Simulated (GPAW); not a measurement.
## AlAs: what the settings do to the optical spectrum

Settings are changed, step by step, from a base run on AlAs.

Main program and level: GPAW 26.7.0; DFT, PBE, plane-wave PAW (GPAW data sets), scalar-relativistic, RPA, optical limit.

## Step 1: Set-up

The structure is cubic, space group F-43m (No. 216). Conventional cell: a = 5.661 Å, b = 5.661 Å, c = 5.661 Å, α = 90.00°, β = 90.00°, γ = 90.00°. Nearest to As lie 4 Al at 2.45 Å. Nearest to Al lie 4 As at 2.45 Å. Farther neighbours are not listed.

As a file:

```xyz
2
Lattice="0.0000 2.8304 2.8304 2.8304 0.0000 2.8304 2.8304 2.8304 0.0000" Properties=species:S:1:pos:R:3 pbc="T T T"
As    4.2456    4.2456    4.2456
Al    0.0000    0.0000    0.0000
```

## Step 2: Bands for the response

The response needs many more empty bands than the density does.

This step: DFT, PBE, plane-wave PAW (GPAW data sets), scalar-relativistic, bands at fixed density (GPAW 26.7.0).

The input, nscf.py:

```python
from ase.dft.bandgap import bandgap
from gpaw import GPAW, FermiDirac

calc = GPAW('gs.gpw').fixed_density(kpts={'size': (13, 13, 13), 'gamma': True}, nbands=37, convergence={'bands': 31},
                                    occupations=FermiDirac(0.001), txt='nscf.txt')
print('gap (eV)', bandgap(calc, output=None)[0])
print('direct gap (eV)', bandgap(calc, direct=True, output=None)[0])
print('top band over the Fermi level (eV)', min(calc.get_eigenvalues(kpt=k)[30] for k in range(len(calc.get_ibz_k_points()))) - calc.get_fermi_level())
calc.write('full.gpw', mode='all')
```

Launch:

```bash
$ OMP_NUM_THREADS=1 python nscf.py
```

Numbers of over 12 decimals in the logs are rounded to 6 here.

Log:

```text
Diagonalizing LCAO Hamiltonian
Converting LCAO to pw mode
convergence criteria:
- Maximum integral of absolute [eigenst]ate change: 4e-08 eV^2 / valence electron
maximum number of iterations: 150

SCF iterations
|iter     |      energy | eigst |  dens |
|iter:   1||             | +3.80 |       |
|iter:   2||             | +2.17 |       |
|iter:   3||             | +0.51 |       |
[...]
|iter:  12||             | -6.53 |       |
|iter:  13||             | -6.95 |       |
|iter:  14||             | -7.46c|       |
SCF steps: 14
  __  _  _
 | _ |_)|_||  |
 |__||  | ||/\| - 26.7.0

Versions:
  Python: 3.12.14
  ASE:    3.29.0
  Numpy:  2.5.5
  Scipy:  1.18.1
  Libxc:  7.0.0

Input parameters:
  mode=PW(ecut=550.0),
  convergence={'bands': 31},
  gpts=array([24, 24, 24]),
  kpts=MonkhorstPack(size=(13, 13, 13), gamma=True),
  maxiter=150,
  nbands=37,
  occupations=Occupations(name='fermi-dirac', width=0.001, fixmagmom=False),
  parallel={},
  xc=XC(name='PBE')

--- standard output ---
gap (eV) 1.463738
direct gap (eV) 2.063491
top band over the Fermi level (eV) 31.802707
```

Wall time 1.9 min (1 thread of Arm Neoverse V1, shared host); peak memory 0.23 GiB.

Numbers from this step:

* gap on the k-mesh: 1.464 eV
* direct gap on the mesh: 2.063 eV

## Step 3: Dielectric function, RPA

Transitions between filled and empty bands, summed over the zone, give the optical response, so mesh, band count and broadening shape it.

The induced potential is part of this response.

This step: DFT, PBE, plane-wave PAW (GPAW data sets), scalar-relativistic, RPA, optical limit (GPAW 26.7.0).

The input, df.py:

```python
from gpaw.response.df import DielectricFunction

df = DielectricFunction('full.gpw', frequencies={'type': 'nonlinear', 'domega0': 0.03, 'omega2': 8},
                        ecut=70,
                        eta=0.12,
                        nbands=31,
                        txt='df.txt')
for direction in ['x']:
    df.get_dielectric_function(xc='RPA', direction=direction, filename=f'df_{direction}.csv')
```

Launch:

```bash
$ OMP_NUM_THREADS=1 python df.py
```

Log:

```text
Using integrator: PointIntegrator
NonLinearFrequencyDescriptor(from 0.000 to 51.018 eV, 468 points)
Nonperiodic BCs:  [False False False]
Using integrator: PointIntegrator
NonLinearFrequencyDescriptor(from 0.000 to 51.018 eV, 468 points)
Nonperiodic BCs:  [False False False]

Calculating chi0 body with:
    Ground state adapter containing:
    Number of spins: 1
    Number of kpoints: 2197
    Number of irreducible kpoints: 84
    Number of completely occupied states: 4
    Number of partially occupied states: 4

    Linear response parametrization:
    q_c: [0.0, 0.0, 0.0]
[...]
Calculating chi0 optical extensions with:
    Ground state adapter containing:
    Number of spins: 1
    Number of kpoints: 2197
    Number of irreducible kpoints: 84
    Number of completely occupied states: 4
    Number of partially occupied states: 4

    Linear response parametrization:
    Number of frequency points: 468
    Planewave cutoff: 70.0
    Number of bands: 31
    Number of planewaves: 59
    Broadening (eta): 0.12
Integrating chi0 head and wings.

Symmetries of q_c:
    Direct symmetries (Uq -> q): 24
    Indirect symmetries (TUq -> q): 24
In total 48 allowed symmetries.

84 groups of equivalent kpoints. 96.176604% reduction.

Integral kind: spectral function wings
```

Wall time 9.9 s (1 thread); peak memory 0.28 GiB.

Numbers from this step:

| Item | Value |
| --- | --- |
| electronic dielectric constant ε∞, mean over x, y and z (by symmetry where fewer were run) | 8.547 |
| main peak of Im epsilon, first axis | 4.197 eV |

Values under the direct gap are tails of Lorentzian lines. The Im ε, E ∥ x by photon energy; read off at these points:

```
photon energy (eV)  Im ε, E ∥ x
              0.00            0
              0.50       0.0505
              1.00        0.114
              1.50        0.220
              2.00        0.725
              2.50         1.62
              3.00         6.83
              3.50         9.31
              4.00         16.7
              4.20         25.7
              4.50         15.0
              4.75         18.6
              5.00         12.5
              5.50         10.3
              6.00         6.68
              6.50         5.93
              7.00         4.34
              7.50         3.30
              8.00         2.94
              8.50         2.23
              9.00         2.23
              9.50         1.77
             10.00         1.47
             10.50         1.21
             11.00        0.966
             11.50        0.664
             12.00        0.720
             12.50        0.534
             13.00        0.412
             13.50        0.381
```

The most distinct maxima of the Im ε, E ∥ x lie at 4.20 and 4.75 eV, the highest at 4.20 eV. 

## Step 4: Scissors of 0.25 eV

The gap is opened by hand; the transitions move up and the static response falls.

df.py, as its differences from that of step 3:

```diff
@@ -6,2 +6,3 @@
                         nbands=31,
+                        eshift=0.25,
                         txt='df.txt')
```

Launch:

```bash
$ OMP_NUM_THREADS=1 python df.py
```

Log:

```text
Using integrator: PointIntegrator
NonLinearFrequencyDescriptor(from 0.000 to 51.018 eV, 468 points)
Nonperiodic BCs:  [False False False]
Using integrator: PointIntegrator
NonLinearFrequencyDescriptor(from 0.000 to 51.018 eV, 468 points)
Nonperiodic BCs:  [False False False]

Calculating chi0 body with:
    Ground state adapter containing:
    Number of spins: 1
    Number of kpoints: 2197
    Number of irreducible kpoints: 84
    Number of completely occupied states: 4
    Number of partially occupied states: 4

    Linear response parametrization:
    q_c: [0.0, 0.0, 0.0]
[...]
Calculating chi0 optical extensions with:
    Ground state adapter containing:
    Number of spins: 1
    Number of kpoints: 2197
    Number of irreducible kpoints: 84
    Number of completely occupied states: 4
    Number of partially occupied states: 4

    Linear response parametrization:
    Number of frequency points: 468
    Planewave cutoff: 70.0
    Number of bands: 31
    Number of planewaves: 59
    Broadening (eta): 0.12
Integrating chi0 head and wings.

Symmetries of q_c:
    Direct symmetries (Uq -> q): 24
    Indirect symmetries (TUq -> q): 24
In total 48 allowed symmetries.

84 groups of equivalent kpoints. 96.176604% reduction.

Integral kind: spectral function wings
```

Wall time 9.9 s (1 thread); peak memory 0.28 GiB.

Read-outs, printed or worked out from the files:

- electronic dielectric constant ε∞, mean over x, y and z (by symmetry where fewer were run): 8.169
- main peak of Im epsilon, first axis: 4.450 eV

The runs together. Im ε against photon energy; read off at these points:

```
photon energy (eV)  base run  scissors of 0.25 eV
              0.00         0                    0
              0.50    0.0505               0.0417
              1.00     0.114               0.0921
              1.50     0.220                0.167
              2.00     0.725                0.339
              2.50      1.62                0.774
              3.00      6.83                 2.38
              3.50      9.31                 6.46
              4.00      16.7                 11.6
              4.20      25.7                 14.5
              4.50      15.0                 24.4
              4.75      18.6                 15.0
              5.00      12.5                 18.6
              5.50      10.3                 9.42
              6.00      6.68                 7.88
              6.50      5.93                 8.06
              7.00      4.34                 4.65
              7.50      3.30                 4.06
              8.00      2.94                 2.72
              8.50      2.23                 3.11
              9.00      2.23                 2.13
              9.50      1.77                 1.87
             10.00      1.47                 1.50
             10.50      1.21                 1.38
             11.00     0.966                 1.12
             11.50     0.664                0.829
             12.00     0.720                0.696
             12.50     0.534                0.492
             13.00     0.412                0.533
             13.50     0.381                0.387
```

ε∞ goes from 8.55 to 8.17 and the main peak goes from 4.20 to 4.45 eV, at about the same cost with the bands' step included (this step alone took 9.9 s, against 9.9 s).

## Step 5: Scissors of 0.5 eV

A scissors shift moves all empty bands up rigidly, as a cheap stand-in for the quasiparticle correction.

df.py, as its differences from that of step 4:

```diff
@@ -6,3 +6,3 @@
                         nbands=31,
-                        eshift=0.25,
+                        eshift=0.5,
                         txt='df.txt')
```

Launch:

```bash
$ OMP_NUM_THREADS=1 python df.py
```

Log:

```text
Using integrator: PointIntegrator
NonLinearFrequencyDescriptor(from 0.000 to 51.018 eV, 468 points)
Nonperiodic BCs:  [False False False]
Using integrator: PointIntegrator
NonLinearFrequencyDescriptor(from 0.000 to 51.018 eV, 468 points)
Nonperiodic BCs:  [False False False]

Calculating chi0 body with:
    Ground state adapter containing:
    Number of spins: 1
    Number of kpoints: 2197
    Number of irreducible kpoints: 84
    Number of completely occupied states: 4
    Number of partially occupied states: 4

    Linear response parametrization:
    q_c: [0.0, 0.0, 0.0]
[...]
Calculating chi0 optical extensions with:
    Ground state adapter containing:
    Number of spins: 1
    Number of kpoints: 2197
    Number of irreducible kpoints: 84
    Number of completely occupied states: 4
    Number of partially occupied states: 4

    Linear response parametrization:
    Number of frequency points: 468
    Planewave cutoff: 70.0
    Number of bands: 31
    Number of planewaves: 59
    Broadening (eta): 0.12
Integrating chi0 head and wings.

Symmetries of q_c:
    Direct symmetries (Uq -> q): 24
    Indirect symmetries (TUq -> q): 24
In total 48 allowed symmetries.

84 groups of equivalent kpoints. 96.176604% reduction.

Integral kind: spectral function wings
```

It took 10 s on 1 thread; peak memory 0.28 GiB.

Read-outs, printed or worked out from the files:

| Quantity | Value |
| --- | --- |
| electronic dielectric constant ε∞, mean over x, y and z (by symmetry where fewer were run) | 7.828 |
| main peak of Im epsilon, first axis | 4.698 eV |

The runs together. Im ε against photon energy; read off at these points:

```
photon energy (eV)  base run  scissors of 0.5 eV
             0.000         0                   0
             0.250    0.0246              0.0171
             0.500    0.0505              0.0350
             0.750    0.0795              0.0543
             1.000     0.114              0.0761
             1.250     0.158               0.102
             1.500     0.220               0.133
             1.750     0.331               0.175
             2.000     0.725               0.235
             2.250     0.767               0.345
             2.500      1.62               0.738
             2.750      2.37               0.780
             3.000      6.83                1.63
             3.250      6.45                2.38
             3.500      9.31                6.87
             3.750      11.6                6.48
             4.000      16.7                9.32
             4.200      25.7                11.2
             4.250      24.5                11.6
             4.500      15.0                16.7
             4.700      17.9                25.7
             4.750      18.6                24.5
             5.000      12.5                15.1
             5.250      9.40                18.6
             5.500      10.3                12.6
             5.750      7.86                9.44
             6.000      6.68                10.4
             6.250      8.04                7.90
             6.500      5.93                6.68
             6.750      4.62                8.09
             7.000      4.34                6.00
             7.250      4.04                4.66
             7.500      3.30                4.39
             7.750      2.71                4.08
             8.000      2.94                3.33
             8.250      3.09                2.73
             8.500      2.23                2.96
             8.750      2.12                3.12
             9.000      2.23                2.26
             9.250      1.86                2.15
             9.500      1.77                2.27
             9.750      1.49                1.88
            10.000      1.47                1.79
            10.250      1.37                1.51
            10.500      1.21                1.49
            10.750      1.11                1.39
            11.000     0.966                1.23
            11.250     0.818                1.13
            11.500     0.664               0.977
            11.750     0.691               0.837
            12.000     0.720               0.672
            12.250     0.490               0.702
            12.500     0.534               0.734
            12.750     0.529               0.495
            13.000     0.412               0.541
            13.250     0.384               0.536
            13.500     0.381               0.420
            13.750     0.353               0.390
```

ε∞ goes from 8.55 to 7.83 and the main peak goes from 4.20 to 4.70 eV, at about the same cost with the bands' step included (this step alone took 10 s, against 9.9 s).

## Step 6: Scissors of 0.75 eV

df.py, as its differences from that of step 5:

```diff
@@ -6,3 +6,3 @@
                         nbands=31,
-                        eshift=0.5,
+                        eshift=0.75,
                         txt='df.txt')
```

Launch:

```bash
$ OMP_NUM_THREADS=1 python df.py
```

Log:

```text
Using integrator: PointIntegrator
NonLinearFrequencyDescriptor(from 0.000 to 51.018 eV, 468 points)
Nonperiodic BCs:  [False False False]
Using integrator: PointIntegrator
NonLinearFrequencyDescriptor(from 0.000 to 51.018 eV, 468 points)
Nonperiodic BCs:  [False False False]

Calculating chi0 body with:
    Ground state adapter containing:
    Number of spins: 1
    Number of kpoints: 2197
    Number of irreducible kpoints: 84
    Number of completely occupied states: 4
    Number of partially occupied states: 4

    Linear response parametrization:
    q_c: [0.0, 0.0, 0.0]
[...]
Calculating chi0 optical extensions with:
    Ground state adapter containing:
    Number of spins: 1
    Number of kpoints: 2197
    Number of irreducible kpoints: 84
    Number of completely occupied states: 4
    Number of partially occupied states: 4

    Linear response parametrization:
    Number of frequency points: 468
    Planewave cutoff: 70.0
    Number of bands: 31
    Number of planewaves: 59
    Broadening (eta): 0.12
Integrating chi0 head and wings.

Symmetries of q_c:
    Direct symmetries (Uq -> q): 24
    Indirect symmetries (TUq -> q): 24
In total 48 allowed symmetries.

84 groups of equivalent kpoints. 96.176604% reduction.

Integral kind: spectral function wings
```

Wall time 10 s (1 thread); peak memory 0.28 GiB.

This step gave:

```
electronic dielectric constant ε∞, mean over x, y and z (by symmetry where fewer were run) : 7.523
main peak of Im epsilon, first axis                                                        : 4.949 eV
```

The runs together. The Im ε by photon energy; read off at these points:

```
photon energy (eV)  base run  scissors of 0.75 eV
              0.00         0                    0
              0.50    0.0505               0.0297
              1.00     0.114               0.0638
              1.50     0.220                0.109
              2.00     0.725                0.181
              2.50      1.62                0.350
              3.00      6.83                0.786
              3.50      9.31                 2.39
              4.00      16.7                 6.50
              4.20      25.7                 9.51
              4.50      15.0                 11.6
              4.75      18.6                 16.7
              4.93      14.2                 25.5
              5.00      12.5                 24.5
              5.50      10.3                 18.6
              6.00      6.68                 9.47
              6.50      5.93                 7.93
              7.00      4.34                 8.11
              7.50      3.30                 4.68
              8.00      2.94                 4.09
              8.50      2.23                 2.74
              9.00      2.23                 3.13
              9.50      1.77                 2.16
             10.00      1.47                 1.89
             10.50      1.21                 1.52
             11.00     0.966                 1.39
             11.50     0.664                 1.14
             12.00     0.720                0.841
             12.50     0.534                0.708
             13.00     0.412                0.499
             13.50     0.381                0.538
```

ε∞ goes from 8.55 to 7.52 and the main peak goes from 4.20 to 4.95 eV, at about the same cost with the bands' step included (this step alone took 10 s, against 9.9 s).

(Continued in part 2 of 2.)

[Machine, clock and banner lines and Python warnings are left out of the logs.]

[Logs are printed without paths, hosts, clocks, repeated set-up lines and the standing remarks that a program may print on its own settings, such as how far it seeks lower states.]

[Hosts, paths, dates, database ids (printed as entryN), source tags and the programs' standing remarks are cut or masked in the printed files.]
